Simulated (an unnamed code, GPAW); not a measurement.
Sn2SeO sheet (Pm):

```
Sn Se O
1.0
     4.87340    0.00000    0.00000
     0.00000    3.75672    0.00000
     0.00000    0.00000   18.98313
Sn Se O
2 1 1
Direct
  0.97276 0.00000 0.42758
  0.64179 0.50000 0.57242
  0.37603 0.50000 0.44536
  0.84059 0.00000 0.53589
```

How large are the leading components of χ(2) far below the gap, by density functional theory with PBE, without spin-orbit coupling?

By program:

```tsv
component	GPAW, PBE, without local fields, mesh 11×14×1 (nm·pm/V)	unnamed code, PBE, with local fields (nm·pm/V)
xxx	112.9	67.1
xxz	93.1	10.3
xyy	69.8	8.7
xzz	29.5	0.7
yyz	-	7.0
zzz	-	0.6
```

Sizes are given without sign; a dash marks a component that a run didn't give. The space group Pm has no centre of inversion. The columns differ in physics, since local fields as a rule lower χ(2), and sums over mesh points converge slowly, so differences of tens of per cent are common.

Cells made by substitution are models, which may or may not match a known phase.

Measured cost of this study's runs, whether or not they are used above (PBE, Sn2SeO, 4 atoms), on shared hosts:

| program | run | k-mesh | cutoff | hardware | wall time |
| --- | --- | --- | --- | --- | --- |
| unnamed code | cell relaxation | 5×6×1 | 420 eV | 1 thread of Arm Neoverse V2 | 3 min |
| unnamed code | cell relaxation | 6×7×1 | 420 eV | 4 threads of AMD EPYC 9R45 (Zen 5) | 34 s |
| unnamed code | SCF and bands | 6×7×1 | 420 eV | 4 threads of AMD EPYC 9R45 (Zen 5) | 5.8 s |
| unnamed code | dielectric response | 6×7×1 | 420 eV | 4 threads of AMD EPYC 9R45 (Zen 5) | 5.8 min |

Each time is that of one step. Some steps read the files of earlier runs, which need not all be listed here.

[Logs are printed without paths, hosts, clocks, repeated set-up lines and the standing remarks that a program may print on its own settings, such as how far it seeks lower states.]
